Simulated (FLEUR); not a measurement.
# GdMg: which magnetic order is lowest

Aim: find out whether GdMg carries moments, and which collinear order costs least.

Method: PBE with U = 6.7 eV, J = 0.7 eV on Gd f; all-electron FLAPW, Dirac cores, scalar-relativistic bands, in FLEUR MaX-R8.1.

Report form: the programs' logs are mostly left out.

## (1) Set-up

The structure is cubic, space group Pm-3m (No. 221). The conventional cell has a = 3.824 Å, b = 3.824 Å, c = 3.824 Å, α = 90.00°, β = 90.00°, γ = 90.00°. Nearest to Gd lie 8 Mg at 3.31 Å. Nearest to Mg lie 8 Gd at 3.31 Å. Farther neighbours are not listed.

## (2) Order 1, typed as ferro +

The parallel start is the test of whether parallel moments hold. A Hubbard U acts on the open shell, since semilocal functionals spread its electrons too much.

The file n_mmp_mat seeds the f occupations with whole cubic orbitals by Hund's first rule, so that the U acts from the first pass. inpgen writes inp.xml from crystal.txt; cutoffs, mixing, functional, smearing and local orbitals are then set in the file. The k list default-1 (kpts.xml, not shown) is a Γ-centred 6×6×6 mesh; where the ranks do not divide the number of points, some are split in two of half the weight.

The input, inp.xml:

```
<?xml version="1.0" encoding="UTF-8" standalone="no"?>
<fleurInput fleurInputVersion="0.39">
   <comment>
      GdMg
   </comment>
   <calculationSetup>
      <cutoffs Kmax="3.6" Gmax="10.8" GmaxXC="10.8" numbands="0"/>
      <scfLoop itmax="130" minDistance="0.0001" maxIterBroyd="15" imix="Anderson" alpha="0.05" precondParam="0.0" spinf="2.0" sdNocoIR="T"/>
      <coreElectrons ctail="T" frcor="F" kcrel="0" coretail_lmax="0"/>
      <xcFunctional name="pbe" relativisticCorrections="F"/>
      <magnetism jspins="2"/>
      <soc l_soc="F" theta="0.0" phi="0.0" spav="F"/>
      <expertModes spex="0" secvar="F"/>
      <geometryOptimization l_f="F" forcealpha="1.0" forcemix="BFGS" epsdisp="0.00001" epsforce="0.00001"/>
      <ldaU l_linMix="F" mixParam="0.05" spinf="1.0"/>
   </calculationSetup>
   <cell>
      <bzIntegration valenceElectrons="28.0" mode="hist" fermiSmearingEnergy="0.00293995">
         <kPointListSelection listName="default-1"/>
         <xi:include xmlns:xi="http://www.w3.org/2001/XInclude" href="kpts.xml"> </xi:include>
      </bzIntegration>
      <xi:include xmlns:xi="http://www.w3.org/2001/XInclude" href="sym.xml"> </xi:include>
      <bulkLattice scale="1.0">
         <bravaisMatrix>
            <row-1>    7.2263127004703991     0.0000000000000000     0.0000000000000000</row-1>
            <row-2>    0.0000000000000000     7.2263127004703991     0.0000000000000000</row-2>
            <row-3>    0.0000000000000000     0.0000000000000000     7.2263127004703991</row-3>
         </bravaisMatrix>
      </bulkLattice>
   </cell>
   <atomSpecies>
      <species name="Gadolinium7.000" element="Gd" atomicNumber="64">
         <mtSphere radius="2.8" gridPoints="925" logIncrement="0.014"/>
         <atomicCutoffs lmax="10" lnonsphr="8"/>
         <electronConfig flipSpins="F">
            <coreConfig>(1s1/2) (2s1/2) (2p1/2) (2p3/2) (3s1/2) (3p1/2) (3p3/2) (4s1/2) (3d3/2) (3d5/2) (4p1/2) (4p3/2) (4d3/2) (4d5/2)</coreConfig>
            <valenceConfig>(5s1/2) (5p1/2) (5p3/2) (6s1/2) (4f5/2) (4f7/2) (5d3/2) (5d5/2)</valenceConfig>
            <stateOccupation state="(4f5/2)" spinUp="2.5" spinDown="0.5"/>
            <stateOccupation state="(4f7/2)" spinUp="4.0" spinDown="0.0"/>
            <stateOccupation state="(5d3/2)" spinUp="0.4" spinDown="0.0"/>
            <stateOccupation state="(5d5/2)" spinUp="0.6" spinDown="0.0"/>
         </electronConfig>
         <energyParameters s="6" p="6" d="5" f="4"/>
         <ldaU l="3" U="6.7" J="0.7" l_amf="F"/>
         <lo type="SCLO" l="0" n="5" eDeriv="0"/>
         <lo type="SCLO" l="1" n="5" eDeriv="0"/>
      </species>
      <species name="Magnesium (Mg)" element="Mg" atomicNumber="12">
         <mtSphere radius="2.8" gridPoints="925" logIncrement="0.013"/>
         <atomicCutoffs lmax="10" lnonsphr="8"/>
         <electronConfig flipSpins="F">
            <coreConfig>(1s1/2)</coreConfig>
            <valenceConfig>(2s1/2) (2p1/2) (2p3/2) (3s1/2)</valenceConfig>
         </electronConfig>
         <energyParameters s="3" p="3" d="3" f="4"/>
         <lo type="SCLO" l="0" n="2" eDeriv="0"/>
         <lo type="SCLO" l="1" n="2" eDeriv="0"/>
      </species>
   </atomSpecies>
   <atomGroups>
      <atomGroup species="Gadolinium7.000">
         <relPos label="                   1">.0000000000 .0000000000 .0000000000</relPos>
         <force calculate="T" relaxXYZ="TTT"/>
      </atomGroup>
      <atomGroup species="Magnesium (Mg)">
         <relPos label="                   2">1.000/2.000 1.000/2.000 1.000/2.000</relPos>
         <force calculate="T" relaxXYZ="TTT"/>
      </atomGroup>
   </atomGroups>
   <output dos="F" band="F" slice="F">
      <bandDOS minEnergy="-.5*Htr" maxEnergy="0.5*Htr" sigma="0.015" storeEVData="T"/>
      <plotting iplot="0" polar="F">
         <plot TwoD="T" vec1="  1.0  0.0  0.0" vec2="  0.0  1.0  0.0" vec3="  0.0  0.0  1.0" zero="  0.0  0.0  0.0" file="plot"/>
      </plotting>
      <moessbauerParams electricFieldGradient="F" isomerShift="F" coreHyperfine="F" valenceHyperfine="F"/>
   </output>
</fleurInput>
```

The input, crystal.txt:

```
GdMg
&input film=F cartesian=F /
3.82400000000  0.00000000000  0.00000000000
0.00000000000  3.82400000000  0.00000000000
0.00000000000  0.00000000000  3.82400000000
1.8897261246
1.0 1.0 1.0

2
64 0.00000000000  0.00000000000  0.00000000000 : 7.000
12 0.50000000000  0.50000000000  0.50000000000

&kpt div1=6 div2=6 div3=6 gamma=T /
```

Command:

```bash
> OMP_NUM_THREADS=1 inpgen -f crystal.txt > inpgen.log  # inp.xml is then edited as shown
> OMP_NUM_THREADS=1 mpirun -n 4 fleur_MPI > fleur.log
```

Elapsed: 13 s, on 4 MPI ranks of Intel Xeon Platinum 8559C (Emerald Rapids), shared host; peak memory 0.28 GiB.

Numbers from this step:

```
free energy                                                       : -312411.1484 eV
program's band gap on this mesh (in a metal only a level spacing) : 0.01407 eV
magnetization                                                     : 7.821 μB
final state                                                       : ferromagnetic
largest moment                                                    : 7.357 μB
```

After 18 cycles the largest moment stands at 7.36 μB.

## (3) Run 2 (antiferro q=(0,0,1/2) +-)

Another pattern of signs weighs the neighbour shells otherwise.

This order needs a doubled cell of 4 atoms. The mesh is halved along the doubled vector, so that both cells sample the same points. The k list default-1 (kpts.xml, not shown) is a Γ-centred 6×6×3 mesh.

Changes to inp.xml since step 2:

```diff
@@ -17,3 +17,3 @@
    <cell>
-      <bzIntegration valenceElectrons="28.0" mode="hist" fermiSmearingEnergy="0.00293995">
+      <bzIntegration valenceElectrons="56.0" mode="hist" fermiSmearingEnergy="0.00293995">
          <kPointListSelection listName="default-1"/>
@@ -26,3 +26,3 @@
             <row-2>    0.0000000000000000     7.2263127004703991     0.0000000000000000</row-2>
-            <row-3>    0.0000000000000000     0.0000000000000000     7.2263127004703991</row-3>
+            <row-3>    0.0000000000000000     0.0000000000000000    14.4526254009407982</row-3>
          </bravaisMatrix>
@@ -41,2 +41,18 @@
             <stateOccupation state="(5d5/2)" spinUp="0.6" spinDown="0.0"/>
+         </electronConfig>
+         <energyParameters s="6" p="6" d="5" f="4"/>
+         <ldaU l="3" U="6.7" J="0.7" l_amf="F"/>
+         <lo type="SCLO" l="0" n="5" eDeriv="0"/>
+         <lo type="SCLO" l="1" n="5" eDeriv="0"/>
+      </species>
+      <species name="Gadolinium-7.000" element="Gd" atomicNumber="64">
+         <mtSphere radius="2.8" gridPoints="925" logIncrement="0.014"/>
+         <atomicCutoffs lmax="10" lnonsphr="8"/>
+         <electronConfig flipSpins="F">
+            <coreConfig>(1s1/2) (2s1/2) (2p1/2) (2p3/2) (3s1/2) (3p1/2) (3p3/2) (4s1/2) (3d3/2) (3d5/2) (4p1/2) (4p3/2) (4d3/2) (4d5/2)</coreConfig>
+            <valenceConfig>(5s1/2) (5p1/2) (5p3/2) (6s1/2) (4f5/2) (4f7/2) (5d3/2) (5d5/2)</valenceConfig>
+            <stateOccupation state="(4f5/2)" spinUp="0.5" spinDown="2.5"/>
+            <stateOccupation state="(4f7/2)" spinUp="0.0" spinDown="4.0"/>
+            <stateOccupation state="(5d3/2)" spinUp="0.0" spinDown="0.4"/>
+            <stateOccupation state="(5d5/2)" spinUp="0.0" spinDown="0.6"/>
          </electronConfig>
@@ -64,4 +80,9 @@
       </atomGroup>
+      <atomGroup species="Gadolinium-7.000">
+         <relPos label="                   2">.0000000000 .0000000000 1.000/2.000</relPos>
+         <force calculate="T" relaxXYZ="TTT"/>
+      </atomGroup>
       <atomGroup species="Magnesium (Mg)">
-         <relPos label="                   2">1.000/2.000 1.000/2.000 1.000/2.000</relPos>
+         <relPos label="                   3">1.000/2.000 1.000/2.000 1.000/4.000</relPos>
+         <relPos label="                   4">1.000/2.000 1.000/2.000 -1.000/4.000</relPos>
          <force calculate="T" relaxXYZ="TTT"/>
```

The input, crystal.txt:

```
GdMg
&input film=F cartesian=F /
3.82400000000  0.00000000000  0.00000000000
0.00000000000  3.82400000000  0.00000000000
0.00000000000  0.00000000000  7.64800000000
1.8897261246
1.0 1.0 1.0

4
64 0.00000000000  0.00000000000  0.00000000000 : 7.000
64 0.00000000000  0.00000000000  0.50000000000 : -7.000
12 0.50000000000  0.50000000000  0.25000000000
12 0.50000000000  0.50000000000  0.75000000000

&kpt div1=6 div2=6 div3=3 gamma=T /
```

Elapsed: 33 s, on 4 MPI ranks; peak memory 0.4 GiB; 2.2 min of CPU time.

Spin moment in the muffin-tin sphere by atom:

| atom | spin moment in the muffin-tin sphere (μB) |
| --- | --- |
| Gd1 | 7.32 |
| Gd2 | -7.32 |
| Mg3 | 0.00 |
| Mg4 | 0.00 |

This step gave:

* free energy: -624822.2816 eV
* program's band gap on this mesh (in a metal only a level spacing): 0.09877 eV
* magnetization: 0 μB
* final state: antiferromagnetic

It lies 7.61 meV a seeded atom over the first start, and its largest moment is 7.32 μB against 7.36 μB.

## (4) Start 3: antiferro q=(0,1/2,1/2) +-

The cell is doubled to 4 atoms to hold this order. The mesh is halved along the doubled vector, so that both cells sample the same points. The k list default-1 (kpts.xml, not shown) is a Γ-centred 6×3×6 mesh.

Changes to inp.xml since step 3:

```diff
@@ -25,4 +25,4 @@
             <row-1>    7.2263127004703991     0.0000000000000000     0.0000000000000000</row-1>
-            <row-2>    0.0000000000000000     7.2263127004703991     0.0000000000000000</row-2>
-            <row-3>    0.0000000000000000     0.0000000000000000    14.4526254009407982</row-3>
+            <row-2>    0.0000000000000000    14.4526254009407982     0.0000000000000000</row-2>
+            <row-3>    0.0000000000000000     7.2263127004703991     7.2263127004703991</row-3>
          </bravaisMatrix>
@@ -81,3 +81,3 @@
       <atomGroup species="Gadolinium-7.000">
-         <relPos label="                   2">.0000000000 .0000000000 1.000/2.000</relPos>
+         <relPos label="                   2">.0000000000 1.000/2.000 .0000000000</relPos>
          <force calculate="T" relaxXYZ="TTT"/>
@@ -85,4 +85,4 @@
       <atomGroup species="Magnesium (Mg)">
-         <relPos label="                   3">1.000/2.000 1.000/2.000 1.000/4.000</relPos>
-         <relPos label="                   4">1.000/2.000 1.000/2.000 -1.000/4.000</relPos>
+         <relPos label="                   3">1.000/2.000 .0000000000 1.000/2.000</relPos>
+         <relPos label="                   4">1.000/2.000 1.000/2.000 1.000/2.000</relPos>
          <force calculate="T" relaxXYZ="TTT"/>
```

The input, crystal.txt:

```
GdMg
&input film=F cartesian=F /
3.82400000000  0.00000000000  0.00000000000
0.00000000000  7.64800000000  0.00000000000
0.00000000000  3.82400000000  3.82400000000
1.8897261246
1.0 1.0 1.0

4
64 0.00000000000  0.00000000000  0.00000000000 : 7.000
64 0.00000000000  0.50000000000  0.00000000000 : -7.000
12 0.50000000000  0.00000000000  0.50000000000
12 0.50000000000  0.50000000000  0.50000000000

&kpt div1=6 div2=3 div3=6 gamma=T /
```

Elapsed: 60 s, on 4 MPI ranks; peak memory 0.44 GiB; 4 min of CPU time.

Spin moment in the muffin-tin sphere by atom:

| atom | spin moment in the muffin-tin sphere (μB) |
| --- | --- |
| Gd1 | 7.33 |
| Gd2 | -7.33 |
| Mg3 | 0.00 |
| Mg4 | 0.00 |

Read from the output:

* free energy: -624822.2602 eV
* program's band gap on this mesh (in a metal only a level spacing): 8.55e-6 eV
* magnetization: 0 μB
* final state: antiferromagnetic

It lies 18.3 meV a seeded atom over the first start, and its largest moment is 7.33 μB against 7.36 μB.

## (5) Ranking

Free energies are divided by the number of seeded atoms, so that cells of unlike size compare. Wavevectors q in the names are fractions of the primitive cell's reciprocal vectors.

Orders:

| start | final state | typed order kept | energy over the lowest (meV a seeded atom) | largest sphere moment (μB) | net moment (μB a primitive cell) | mesh matched | CPU time (s) |
| --- | --- | --- | --- | --- | --- | --- | --- |
| ferro + | ferromagnetic | yes | 0 | 7.357 | 7.821 | yes | 50.7 |
| antiferro q=(0,0,1/2) +- | antiferromagnetic | yes | 7.613 | 7.318 | 0 | yes | 129 |
| antiferro q=(0,1/2,1/2) +- | antiferromagnetic | yes | 18.28 | 7.333 | 0 | yes | 239.1 |

## (6) Spin–orbit coupling, moments along [001]

Spin–orbit coupling ties the spins to the lattice and lets orbital moments form.

A new self-consistent run of the start ferro +, with the moments along z. Here n_mmp_mat seeds f states of whole m by Hund's three rules. The k list default-1 (kpts.xml, not shown) is a Γ-centred 6×6×6 mesh.

Changes to inp.xml since step 2:

```diff
@@ -6,3 +6,3 @@
    <calculationSetup>
-      <cutoffs Kmax="3.6" Gmax="10.8" GmaxXC="10.8" numbands="0"/>
+      <cutoffs Kmax="3.6" Gmax="10.8" GmaxXC="10.8" numbands="68"/>
       <scfLoop itmax="130" minDistance="0.0001" maxIterBroyd="15" imix="Anderson" alpha="0.05" precondParam="0.0" spinf="2.0" sdNocoIR="T"/>
@@ -11,3 +11,3 @@
       <magnetism jspins="2"/>
-      <soc l_soc="F" theta="0.0" phi="0.0" spav="F"/>
+      <soc l_soc="T" theta="0.0" phi="0.0" spav="F"/>
       <expertModes spex="0" secvar="F"/>
```

Changes to crystal.txt since step 2:

```diff
@@ -12,2 +12,3 @@
 
+&soc 0.0000000 0.0000000 /
 &kpt div1=6 div2=6 div3=6 gamma=T /
```

Wall time 39 s (4 MPI ranks); peak memory 0.37 GiB; 2.6 min of CPU time.

Numbers from this step:

```yaml
free_energy: -312411.4896 eV
program_s_band_gap_on_this_mesh_in_a_metal_only_a_level_spacing: 0 eV
magnetization: 7.815 μB
final_state: ferromagnetic
largest_moment: 7.351 μB
orbital_moment_along_the_spin: -0.03147 μB
```

Orbital moment in the sphere, along the spin axis by atom:

| atom | orbital moment in the sphere, along the spin axis (μB) |
| --- | --- |
| Gd1 | -0.0315 |
| Mg2 | 0.0018 |

## (7) Summary of results

```json
{
  "lowest state found": "ferromagnetic (typed ferro +)",
  "largest site spin moment": "7.36 μB",
  "next finished state": "antiferromagnetic, 7.61 meV a seeded atom higher",
  "orbital moment on the atom of largest spin, along its spin (spin–orbit run)": "-0.0315 μB",
  "spin plus orbital moment": "Gd 7.32 μB"
}
```

The lowest state found is ferromagnetic, reached from the start ferro +, with moments up to 7.36 μB. The next finished state costs 7.6 meV a seeded atom. The shell is near half filling, where Hund's rules give no orbital moment. Only 3 starts were tried; other patterns of signs, canted and longer-period orders were not. The f shell is half filled, so the spin-only picture is fair.

[Logs and program files are shortened in this print: banners, set-up blocks, solver, clock and traceback lines can be left out without a mark of their own.]

[Logs are printed without paths, hosts, clocks, repeated set-up lines and the standing remarks that a program may print on its own settings, such as how far it seeks lower states.]

[Hosts, paths, dates, database ids (printed as entryN), source tags and the programs' standing remarks are cut or masked in the printed files.]

[Where a cell is said to come from a database of computed structures, the database is the Materials Project.]
